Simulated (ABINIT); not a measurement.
Two runs on NaCl (Fm-3m).

The database entry behind the starting cell differs from later determinations by our own check (an axis about 0.4 % short against later determinations), so it need not match the best structure at ambient conditions.

```xyz
2
Lattice="0.0000 2.8100 2.8100 2.8100 0.0000 2.8100 2.8100 2.8100 0.0000" Properties=species:S:1:pos:R:3 pbc="T T T"
Na    0.0000    0.0000    0.0000
Cl    2.8100    2.8100    2.8100
```

The cell and positions come from the Crystallography Open Database and are kept as given unless a step says otherwise.

The first (ABINIT, G0W0 on PBE, norm-conserving files, 4×4×4 mesh, 26 bands, screening to 87.1 eV, Godby-Needs plasmon pole) moved the gap on the mesh from 5.15 eV to 7.92 eV.

Q: What gap does the second give (ABINIT, self-consistent COHSEX on PBE, norm-conserving files, 4×4×4 mesh, 26 bands, screening to 87.1 eV, static, carried to self-consistency)?

10.05 eV, that is +2.13 eV from the first. The static self-energy lacks the factor Z, and iterating it weakens the screening, so it overshoots.

The 4×4×4 mesh is coarse for this cell, which bears on the long-range parts of exchange and screening.

In the updated screening the q = 0 part is built from Kohn-Sham bands under a rigid shift, the other q from the quasiparticle levels.

Measured cost of this study's runs, whether or not they are used above (ABINIT, PBE, NaCl, 2 atoms, cutoff 38 Ha), all on 4 MPI ranks of Arm Neoverse N1, shared host:

| run | k-mesh | bands | screening cutoff | frequencies | runs | wall time |
| --- | --- | --- | --- | --- | --- | --- |
| SCF | 6×6×6 | – | – | – | 1 | 14 s |
| states at fixed density | 4×4×4 | 30 | – | – | 1 | 8.5 s |
| screening | 4×4×4 | 26 | 3.2 Ha | plasmon pole | 1 | 8 s |
| G0W0 self-energy | 4×4×4 | 26 | 3.2 Ha | plasmon pole | 1 | 3.9 s |
| self-consistent COHSEX self-energy, one cycle | 4×4×4 | 26 | 3.2 Ha | – | 5 | 2.2 min each |
| screening, one cycle | 4×4×4 | 26 | 3.2 Ha | – | 7 | 3.7 to 7.4 s each |

Each time is that of one step. Some steps read the files of earlier runs, which need not all be listed here.

[Paths, hosts, dates, memory and timing lines, banners, echoed tables and standing remarks are left out of the program output.]

[Logs are printed without paths, hosts, clocks, repeated set-up lines and the standing remarks that a program may print on its own settings, such as how far it seeks lower states.]

[Runs of the session that timed out or met a known fault of the program may be left out.]

[Hosts, paths, dates, database ids (printed as entryN), source tags and the programs' standing remarks are cut or masked in the printed files.]

[G0W0 gaps are taken among the corrected bands and points alone; a level outside them can change the order at an edge.]

[Where the unnamed code stands beside ABINIT at settings called matched, ABINIT's density can come from a denser mesh and the files from another edition; pairs whose starting gaps differed by over 0.03 eV were left out, so agreement reads better than it is.]
